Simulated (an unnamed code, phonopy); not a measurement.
Entries from a set of simulations; values are calculated unless marked as measured.

**MgS (Niningerite, Fm-3m): a volume series of phonon spectra**

It takes space group Fm-3m (No. 225, cubic). Conventional cell: a = 5.182 Å, b = 5.182 Å, c = 5.182 Å, α = 90.00°, β = 90.00°, γ = 90.00°. Nearest to Mg lie 6 S at 2.59 Å. Nearest to S lie 6 Mg at 2.59 Å. Farther neighbours and most contacts between anions are not listed.

```
method                                 : DFT PBEsol, scalar-relativistic, plane waves, PAW
program                                : the unnamed code and phonopy 4.10.0
settings of one run                    : cutoff 420 eV, 8×8×8 k-mesh, fixed occupations, 4×4×4 q-mesh
cost                                   : 14 runs, 5.7 min in all on 4 threads of Arm Neoverse V1, shared host (the runs of this entry)
volume expansion coefficient at 300 K  : 50.07 1e-6/K
isothermal bulk modulus at 300 K       : 71.75 GPa
C_P at 300 K                           : 23.25 J/mol-atom/K
Grüneisen parameter at 300 K           : 1.69
mean mode Grüneisen parameter at 300 K : 1.63
```

Near room temperature MgS (Niningerite) expands by 50.1 × 10⁻⁶/K in volume by PBEsol, with C_P = 23.2 J/(mol K) per mole of atoms and B_T = 71.8 GPa. The table stops at 650 K because beyond it the fitted volume comes within 1 % of the largest computed cell, where the fit loses its support.

[Logs are printed without paths, hosts, clocks, repeated set-up lines and the standing remarks that a program may print on its own settings, such as how far it seeks lower states.]

[Hosts, paths, dates, database ids (printed as entryN), source tags and the programs' standing remarks are cut or masked in the printed files.]

[A step with changed settings may run another functional than the one named; its input shows which.]
